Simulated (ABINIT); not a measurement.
Two runs on CaF2 (Fluorite).

```xyz
3
Lattice="0.0000 2.7310 2.7310 2.7310 0.0000 2.7310 2.7310 2.7310 0.0000" Properties=species:S:1:pos:R:3 pbc="T T T"
Ca    0.0000    0.0000    0.0000
F     1.3655    1.3655    1.3655
F     4.0965    4.0965    4.0965
```

The cell and positions come from the Crystallography Open Database and are kept as given unless a step says otherwise.

The first (ABINIT, G0W0 on PBE, norm-conserving files, 6×6×6 mesh, 133 bands, screening to 190.5 eV, Godby-Needs plasmon pole) moved the gap on the mesh from 7.33 eV to 10.30 eV.

Question: What gap does the second give (ABINIT, one-shot SEX on PBE, norm-conserving files, 6×6×6 mesh, 133 bands, screening to 190.5 eV, static)?

6.82 eV, that is −3.48 eV from the first. Screened exchange alone lacks the Coulomb hole, so its gap is no guide.

In the one-shot SEX run levels were corrected at 2 k points alone, so a gap called «on the mesh» is the least over those, and an edge elsewhere would be missed.

Measured cost of this study's runs, whether or not they are used above (ABINIT, PBE, CaF2, 3 atoms, k-mesh 6×6×6, cutoff 36 Ha), all on 8 MPI ranks of Intel Xeon Platinum 8259CL at 2.50GHz (Skylake/Cascade Lake), shared host:

| run | bands | screening cutoff | frequencies | wall time |
| --- | --- | --- | --- | --- |
| states at fixed density | 141 | – | – | 45 s |
| screening | 133 | 7 Ha | plasmon pole | 4.2 min |
| G0W0 self-energy | 133 | 7 Ha | plasmon pole | 25 s |
| one-shot SEX self-energy | 133 | 7 Ha | – | 7.5 s |

Each time is that of one step. Some steps read the files of earlier runs, which need not all be listed here.

[Paths, hosts, dates, memory and timing lines, banners, echoed tables and standing remarks are left out of the program output.]

[Logs are printed without paths, hosts, clocks, repeated set-up lines and the standing remarks that a program may print on its own settings, such as how far it seeks lower states.]

[Runs of the session that timed out or met a known fault of the program may be left out.]

[Hosts, paths, dates, database ids (printed as entryN), source tags and the programs' standing remarks are cut or masked in the printed files.]

[G0W0 gaps are taken among the corrected bands and points alone; a level outside them can change the order at an edge.]

[Where the unnamed code stands beside ABINIT at settings called matched, ABINIT's density can come from a denser mesh and the files from another edition; pairs whose starting gaps differed by over 0.03 eV were left out, so agreement reads better than it is.]
